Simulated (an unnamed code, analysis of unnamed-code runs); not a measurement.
# The substitutional impurity O_C in SiC (F-43m) at charge +1, part 2 of 2

Wanted: the geometry of O_C at charge +1 in SiC (F-43m), and the states that it brings. We take a cell of 54 host atoms with 1 C taken out and 1 O put in.

unnamed code; plane-wave PAW DFT, PBE; relaxation and single points of a defect supercell at fixed charge in a uniform background.

So far: The structure; Relaxing the atoms, PBE.

## (3) Single point

Level of this step: plane-wave PAW DFT, PBE; single point of a charged defect supercell on the structure relaxed with PBE; PAW set soft_1 (unnamed code).

Defect states can disperse in a cell of this size, so the energy is taken again at a 2×2×2 shifted mesh, on the relaxed structure. This run also reports how far each state near the gap is spread, and the spin density at the nuclei.

The sampling is now a 2×2×2 shifted mesh.

Contents of qp1_M1.point/input.yaml:

```yaml
crystal:
  checkpoint: "../qp1_M1.relax_smeared.run"
  host: checkpoint
total_charge: 1
basis:
  ecutwfc: 420
  xc_grid: 2
hamiltonian:
  xc: pbe
  pseudopotentials: { kind: paw, paw: { folder: soft_1 } }
kpoints:
  mp_grid: { grid: [2, 2, 2], shift: [0.5, 0.5, 0.5] }
magnetization:
  spin_polarized: true
  initial_magnetization: 1
  spin_locking: { lock_magnetization: hard }
scf:
  occupations: { method: fermi_dirac, width: 0.01 }
  max_iter: 60
output:
  forces: true
  eigenvalues: true
  charged_corrections:
    epsilon: 7.06
    static_epsilon: 10.43
    defect_position: [0.416667, 0.416667, 0.416667]
  eigenstates: { localisation: true }
  populations: true
  efg: {}
  band_densities: [{ bands: [v1, v1] }, { bands: [c1, c1] }]
  write_density: true
  write_potential: true
  volumetric_format: npy
  elf: true
checkpoint:
  read: "../qp1_M1.relax_smeared.run"
  write: "../qp1_M1.point.run"
  compress: false
  write_wavefunctions: false
  write_every: 100000
```

Launch:

```
dft run input.yaml --threads 4 --pin off --max-ram 7536MiB --backend cpu --events-out ev --progress --plain --runs-dir out
```

Numbers of over 12 decimals in the logs are rounded to 6 here.

The program printed:

```text
[...]
crystal.checkpoint: the structure is that of <dir>, a `relax` run, at its step 5: its result, under pbe at a charge of 1 e; 54 atoms read, 0 with a starting moment; crystal.structure_sha256 for this input is
[...]
Crystal: 54 atoms, lattice volume = 566.950 Å³
Basis set: ecut = 420 eV, 11017 PW (Γ), exchange–correlation on 128×128×128 points (8 copies of the dense FFT grid, shifted against one another)
Bands: 163, of which v1, the nominal top of the filled ones, is band 109 counted from 1 (108 counted from 0)
Symmetry: 1 space group operations
[...]
k-points: 4 of 8 (time reversal used)
[...]
Starting moments: Σ|m| = 1 μB on 54 of 54 sites; this step starts from the density that it was given
[...]
SCF iter   8: F=-24279.171001 eV  HF=-24279.171001 eV  |F-HF|=2.34e-8  |Δ(HF+E_count)|=   1.11e-7  Δρ=1.18e-6 (↑1.12e-6 ↓1.18e-6)  dr2=3.62e-8  dr2_m=1.51e-10  M=1.000 μB ∫|m|=1.065 μB  ethr=4.61e-11  ⟨swp⟩=12.5  Hψ=8795  notcnv=0
SCF 1 converged in 8 iterations: F = -24279.171001 eV  dr2 = 3.62e-8
[...]
SCF converged after 8 iterations
Stability checked in part: among states of this total moment the steps that led to this state did not find it unstable. No probe was made; neither looks for a lower state of another moment (fixed_total_moment; see scf.lower_state_search)
Magnetization: 1.0000 μB (109.0000 up, 108.0000 down)
Absolute magnetization: 1.0678 μB (∫|ρ↑−ρ↓|, with the PAW one-centre terms)
[...]
Per-site moments (μB) at R_I (Å): [(0.00192213, 0.781552), (0.00130721, 0.780157), (0.00472566, 0.780157), [... 51 left out ...]
Free energy (F): -24279.171001 eV
[...]
Internal energy: -24279.171001 eV  (E = F + TS)
E sigma→0 (E₀):  -24279.171001 eV
Fermi energy:    10.912340 (↑ 11.286245, ↓ 10.058432) eV
[...]
--- Forces (eV/Å), atoms counted from 1 ---
  atom   1  Si     0.00399955     0.00629474     0.00657114
  atom   2  C      0.00403586     0.00262337     0.00411516
  [... 19 atoms left out ...]
  atom  22  C      0.06990550     0.16445102     0.07090894
  [... 1 atom left out ...]
  atom  24  C     -0.16393608    -0.04727165     0.06691934
  [... 2 atoms left out ...]
  atom  27  Si    -0.05910590    -0.05856924    -0.06092996
  atom  28  O     -0.03141960    -0.03737691    -0.02451016
  atom  29  Si     0.06144301     0.05858500    -0.11975304
  [... 3 atoms left out ...]
  atom  33  Si     0.06028186    -0.11810932     0.05907538
  [... 6 atoms left out ...]
  atom  40  C      0.06960044    -0.05030831    -0.16188720
  [... 3 atoms left out ...]
  atom  44  C      0.06752951    -0.16210861    -0.05147453
  atom  45  Si    -0.11889280     0.05980809     0.05957015
  atom  46  C      0.20088792    -0.03983614    -0.03526848
  [... 8 atoms left out ...]
  max |Σ_I F_I| component: 1.69e-5 eV/Å
--- PAW observables at the nuclei: V_zz in 10²¹ V/m², potentials from the cell's mean, atoms counted from 1 ---
  [... 42 lines on atoms farther from the defect left out ...]
  atom  22  C  V_zz =    +0.475736   η = 0.7683   by run symmetry: allowed
            electrostatic potential = -418.193917 V   contact ρ = 867.855715 e/Å³   contact ρ_s (e/Å³): all electrons +0.070094, valence +0.067858
  [... 2 lines on atoms farther from the defect left out ...]
  atom  24  C  V_zz =    +0.460399   η = 0.6724   by run symmetry: allowed
[...]
atom  27  Si V_zz =    +9.738503   η = 0.0007   by run symmetry: allowed
[...]
atom  28  O  V_zz =    -0.152187   η = 0.3034   by run symmetry: allowed
[...]
atom  29  Si V_zz =    +9.387117   η = 0.0048   by run symmetry: allowed
[...]
atom  33  Si V_zz =    +9.419623   η = 0.0044   by run symmetry: allowed
[...]
atom  40  C  V_zz =    +0.461507   η = 0.6741   by run symmetry: allowed
[...]
atom  44  C  V_zz =    +0.464227   η = 0.6735   by run symmetry: allowed
[...]
atom  45  Si V_zz =    +9.403816   η = 0.0046   by run symmetry: allowed
[...]
atom  46  C  V_zz =    +0.449303   η = 0.7703   by run symmetry: allowed
[...]
--- Charged-cell corrections in eV (Makov–Payne, q = +1.000 e, ε = 7.060 of the electrons, 10.430 with the ions) ---
[...]
E_corr1          = +0.355884  (monopole, q²α_M/2εL)
  F Makov-Payne    = n/a  (the rows are of the electrons' constant alone; dft place-levels tells what screens the charge)
[...]
--- Band table (eV; the first three rows and the last of 8) ---
[...]
[... further k-points left out ...]
--- Löwdin populations: 54 sites ---
  site symbol       q [e]    m [muB]
     0     Si      2.9953     0.0106
     1      C      4.9125     0.0057
  [... 19 atoms left out ...]
    21      C      4.9070     0.0044
  [... 1 atom left out ...]
    23      C      4.9066     0.0028
  [... 2 atoms left out ...]
    26     Si      2.9321     0.0843
    27      O      6.6335     0.0429
    28     Si      2.9331     0.0900
  [... 3 atoms left out ...]
    32     Si      2.9341     0.0908
  [... 6 atoms left out ...]
    39      C      4.9065     0.0028
  [... 3 atoms left out ...]
    43      C      4.9065     0.0027
    44     Si      2.9337     0.0905
    45      C      4.9084     0.0055
  [... 8 atoms left out ...]
  spilling = 0.009770 (of n_electrons = 217.000000)
--- Band densities, each state counted as filled ---
  window                                       electrons  max residual (eV)  cut levels
  bands: [v1, v1]                    1.000000 + 1.000000             3.7e-4           0
  bands: [c1, c1]                    1.000000 + 1.000000             3.2e-4           1
```

Elapsed: 66 s, on 4 threads of Arm Neoverse V1, shared host; peak memory 2.1 GiB.

In the SCF lines HF is the Harris–Foulkes energy and dr2 the Hartree energy of the density residual, in eV; the loop may stop once dr2 is under the threshold and the program's other checks hold. Hψ counts applications of the Hamiltonian.

Under PBE at a 2×2×2 shifted mesh the largest force component on this structure is 0.20 eV/Å, so it isn't at rest in these settings.

From eigenstates.tsv, first k-point; energies on the run's zero. The participation number counts the atoms that a state is spread over, of 54; bands count from 0.

```csv
spin,band,energy (eV),occupation,participation,largest share on,share
down,102,8.474,1.00,38.0,C12,0.04
down,103,8.556,1.00,32.5,C54,0.06
down,104,8.638,1.00,39.0,C6,0.04
down,105,8.638,1.00,39.0,C14,0.05
down,106,9.146,1.00,34.2,C18,0.05
down,107,9.146,1.00,34.2,C42,0.05
down,108,10.969,0.00,21.8,O28,0.10
down,109,11.815,0.00,49.3,Si33,0.03
down,110,11.816,0.00,49.3,Si7,0.03
down,111,12.185,0.00,45.6,Si33,0.03
down,112,12.505,0.00,50.2,Si33,0.04
up,103,8.546,1.00,32.3,C54,0.06
up,104,8.632,1.00,38.9,C6,0.04
up,105,8.632,1.00,39.0,C14,0.05
up,106,9.140,1.00,34.1,C18,0.05
up,107,9.140,1.00,34.1,C42,0.05
up,108,10.797,1.00,21.5,O28,0.10
up,109,11.718,0.00,48.9,Si33,0.03
up,110,11.719,0.00,48.9,Si29,0.03
up,111,12.095,0.00,45.1,Si33,0.03
up,112,12.401,0.00,32.3,Si27,0.10
up,113,12.418,0.00,49.4,Si33,0.04
```

Under PBE at the first k-point of a 2×2×2 shifted mesh, the highest filled state is spin up, spread over 21 of 54 atoms, and the lowest empty one, 0.17 eV above it, is spin down, spread over 22 of 54 atoms.

Valence electrons by atom (Löwdin), nearest atoms first, with the excess over far atoms of the same element, which can also hold differences between inequivalent host sites (the log counts sites from 0):

```csv
atom,distance from the centre (Å),electrons,excess
O28,0.01,6.634,-
Si45,2.01,2.934,-0.061
Si29,2.02,2.933,-0.061
Si33,2.02,2.934,-0.060
Si27,2.02,2.932,-0.062
C40,3.08,4.907,-0.005
C44,3.09,4.906,-0.005
C24,3.09,4.907,-0.005
```

The atoms' spheres hold 0.18 of the 1 μB, none over 0.03 μB.

Contact couplings A = (2/3) μ0 ge μB gN μN ρs / (2S h), for each element's most abundant magnetic isotope:

| atom | isotope | distance from the centre (Å) | contact spin density (e/Å³) | A (MHz) |
| --- | --- | --- | --- | --- |
| O28 | 17O | 0.01 | 2.52 | -226.5 |
| Si33 | 29Si | 2.02 | 0.216 | -28.4 |
| Si45 | 29Si | 2.01 | 0.215 | -28.3 |
| Si29 | 29Si | 2.02 | 0.214 | -28.2 |
| Si27 | 29Si | 2.02 | 0.118 | -15.5 |
| Si3 | 29Si | 4.77 | 0.117 | -15.4 |
| Si19 | 29Si | 4.77 | 0.117 | -15.4 |
| Si7 | 29Si | 4.77 | 0.117 | -15.4 |
| C24 | 13C | 3.09 | 0.0765 | 12.7 |
| C40 | 13C | 3.08 | 0.0765 | 12.7 |

Spin density in the ac plane at fractional y = 0.417, through the centre, with atoms of C and O within 0.45 Å of it.

Ten even steps from '_' (-0.38 × 1e-2 e/Å³) to '@' (4.99 × 1e-2 e/Å³), each cell a mean:
```
..____________............____........____..........
..______________........________....________........
..________________......______________________......
....____......____........______________________....
......__......______::::..__________________________
__..________....______....__________________________
____________________________________________________
..__________......____________....______________....
....______..::::::::..______........____________....
....______..::----::::..______......______________..
__________......::........______....________________
__________......__________..________________________
..________......__::==--..__....________......____..
....______......__::@@@@--__......______::::........
..::..______..::....==%%==__..::..______..::........
....________..::::........__..::::..________........
..__________....::::..______..----..____________....
..________........::::........::::..____....______..
__________......____................____......______
____________....______________..__________....______
____________________________________________________
____________________________________________________
__________________..::..______....______......______
..____________............____......____............
```
Columns run along a (9.3 Å), rows up along c (9.3 Å). Atoms in or near the plane, at fractional coordinates: C at (0.08, 0.08), C at (0.08, 0.42), C at (0.08, 0.75), C at (0.42, 0.08), O at (0.42, 0.42), C at (0.42, 0.75), C at (0.75, 0.08), C at (0.75, 0.42), C at (0.75, 0.75).

Valence density in the ac plane at fractional y = 0.417, through the centre, with atoms of C and O within 0.45 Å of it. It is the smooth field of the valence electrons, not physical close to the nuclei.

Values in e/Å³, 13 rows by 16 columns, each cell a mean:
```
0.4 0.4 0.3 0.3 0.3 0.3 0.4 0.3 0.3 0.3 0.3 0.4 0.3 0.3 0.3 0.3
0.7 0.4 0.2 0.1 0.3 0.6 0.5 0.2 0.1 0.2 0.5 0.7 0.3 0.1 0.1 0.4
1.2 1.4 0.6 0.2 0.3 0.9 1.5 0.9 0.3 0.2 0.6 1.4 1.2 0.4 0.2 0.4
1.0 1.5 1.3 0.6 0.4 0.8 1.4 1.5 0.8 0.4 0.5 1.3 1.6 1.1 0.4 0.4
0.4 0.6 0.6 0.5 0.3 0.4 0.5 0.6 0.5 0.4 0.3 0.5 0.6 0.6 0.4 0.3
0.5 0.3 0.1 0.1 0.2 0.3 0.3 0.2 0.1 0.2 0.4 0.5 0.2 0.1 0.2 0.4
1.1 1.0 0.4 0.1 0.2 1.1 2.3 0.8 0.1 0.2 0.6 1.2 0.8 0.2 0.1 0.4
1.2 1.6 1.2 0.4 0.2 1.1 5.4 4.2 0.6 0.2 0.6 1.5 1.6 0.9 0.3 0.4
0.6 0.9 0.9 0.6 0.3 0.3 0.9 1.5 0.6 0.3 0.4 0.7 1.0 0.8 0.5 0.3
0.4 0.3 0.2 0.2 0.3 0.4 0.3 0.2 0.1 0.2 0.4 0.4 0.3 0.2 0.2 0.3
0.9 0.7 0.2 0.1 0.3 0.8 0.9 0.3 0.1 0.2 0.6 1.0 0.5 0.2 0.1 0.4
1.3 1.6 0.9 0.3 0.3 0.9 1.6 1.2 0.4 0.2 0.6 1.5 1.5 0.6 0.2 0.4
0.8 1.3 1.2 0.6 0.4 0.6 1.2 1.3 0.8 0.4 0.4 1.0 1.3 1.0 0.5 0.4
```
Columns run along a (9.3 Å), rows up along c (9.3 Å). Atoms in or near the plane, at fractional coordinates: C at (0.08, 0.08), C at (0.08, 0.42), C at (0.08, 0.75), C at (0.42, 0.08), O at (0.42, 0.42), C at (0.42, 0.75), C at (0.75, 0.08), C at (0.75, 0.42), C at (0.75, 0.75).

ELF in the ac plane at fractional y = 0.417, through the centre, with atoms of C and O within 0.45 Å of it. It is the smooth field of the valence electrons, not physical close to the nuclei.

Ten even steps from '_' (0.05) to '@' (0.88), each cell a mean:
```
==##########**--::++####**####++::--**####**####==::
++==----::----==++++==--::::----==++++==--::::--==++
@@%%++::____..++%%@@##==..____::**@@@@##--____..--##
@@@@%%++..__..++%%@@@@##--____::**@@@@@@**::____--##
##****##++::..++####**####==..::**##****##**--..--##
%%--__++%%**--++%%##....##%%++--**%%++__--%%##====##
@@##--==@@@@**++%%@@**::**@@%%++**@@%%==--%%@@##==##
%%@@%%##@@@@%%==**@@@@####@@@@**--##@@@@##%%@@@@====
==########%%##==--**%%########++::--**##########==::
++++==----====------====--------==++++==--------====
@@%%++::______::==++==..______::**@@@@**--____..--##
@@@@%%++::____::**%%%%++..____::**@@@@@@**::____--##
%%****##++::__::##%%%%%%**::__::**##****##**--..--##
%%--__++%%##--::**%%++++%%**::--##%%++__--%%##====##
@@##--==@@@@##--==%%%%**%%%%++--##@@%%==--%%@@##==##
%%@@%%##@@@@%%==--++##%%%%%%**--==##@@@@##%%@@%%====
==**########**--::----==++==--------**####**####==::
++====--------==++**==..____..--****++==--------==++
@@%%++::____..++%%@@%%++..____--%%@@@@**--____..--##
@@@@%%++..__..++%%@@@@%%==..__::##@@@@@@**::____--##
##****##++::..==####++**##==..::**##****##**--..--##
%%--__++%%**--++%%##....##%%++--**%%++__--%%##====##
@@##--==@@@@**++%%@@**::**@@%%++**@@@@==--%%@@##==##
%%@@%%##@@@@%%--++@@@@##%%@@@@**--##@@@@##%%@@%%====
```
Columns run along a (9.3 Å), rows up along c (9.3 Å). Atoms in or near the plane, at fractional coordinates: C at (0.08, 0.08), C at (0.08, 0.42), C at (0.08, 0.75), C at (0.42, 0.08), O at (0.42, 0.42), C at (0.42, 0.75), C at (0.75, 0.08), C at (0.75, 0.42), C at (0.75, 0.75).

From the caveats of place-levels on the PBE run of this state at a 2×2×2 shifted mesh, each cut to its opening words:

- charge +1 (1 μB): how wide its charge is, is not read beside other atoms or cores, and a band state would take no correction
- charge +1 (1 μB): its alignment with the host at atomic sites is doubtful: the mean over the far sites moves by -0.2058 eV from their farther parts to their nearer, more than [...]
- charge +1 (1 μB): the host's ions (past the first shell or, of a walk that freed a part, those that it held) aren't shown at rest: they stand up to 0.011 Å off their sites, 0.51 [...]

## (4) What came out

```yaml
charge: +1
total_moment: 1.00 μB, locked in the input
energy_gained_in_the_first_finished_relaxation_of_this_state_as_set_up: 2.88 eV, from the randomly displaced start
largest_displacement_from_the_ideal_sites: 0.13 Å
neighbours_of_o28: Si 2.01, Si 2.01, Si 2.01, Si 2.03, C 3.08, C 3.08, C 3.08, C 3.09, C 3.09, C 3.09, C 3.09, C 3.09, C 3.09, C 3.10 Å
move_of_o28_off_its_site: 0.01 Å
highest_filled_state_at_the_first_k_point: spin up, spread over 21 of 54 atoms
lowest_empty_state_at_the_first_k_point: 0.17 eV above it, spin down, spread over 22 of 54 atoms
```

**Reading.** At charge +1 the cell relaxes by 2.88 eV from its start (a figure that depends in part on that start) in its first finished relaxation; after the last one (PBE) atoms stand up to 0.13 Å from the ideal sites; at the first k-point the highest filled state is spread over 21 of 54 atoms and the lowest empty one lies 0.17 eV above it. place-levels (PBE) holds charge +1 at 1 μB, and puts (+1/0) at 1.63 eV above the valence top, with a gap of 1.37 eV. The energy fell by 2.883 eV from the randomly displaced start; against the sites as typed, Si27 ends farthest off, by 0.13 Å, once the mean shift is taken out. Against a neutral run at the same places, place-levels reads the difference in charge as wide (2.13 Å where it is widest against the cell, wide from 1.31 Å); the carrier so read can be that of either run. Under PBE the spin or a carrier reads as spread out; as far as it is, those hyperfine couplings shrink as the cell grows and aren't those of a centre alone. What this leaves open: PBE makes the gap too small and tends to spread out bound carriers; force components of up to 0.20 eV/Å remain in a run at the final settings.

[Logs are printed without paths, hosts, clocks, repeated set-up lines and the standing remarks that a program may print on its own settings, such as how far it seeks lower states.]

[Hosts, paths, dates, database ids (printed as entryN), source tags and the programs' standing remarks are cut or masked in the printed files.]

[A defect's name tells the site on which it was built; relaxed atoms can leave that site.]

[For some hosts the program warned that the k-mesh of the response run may be too coarse for force constants and the static dielectric constant; such warnings are not shown here.]
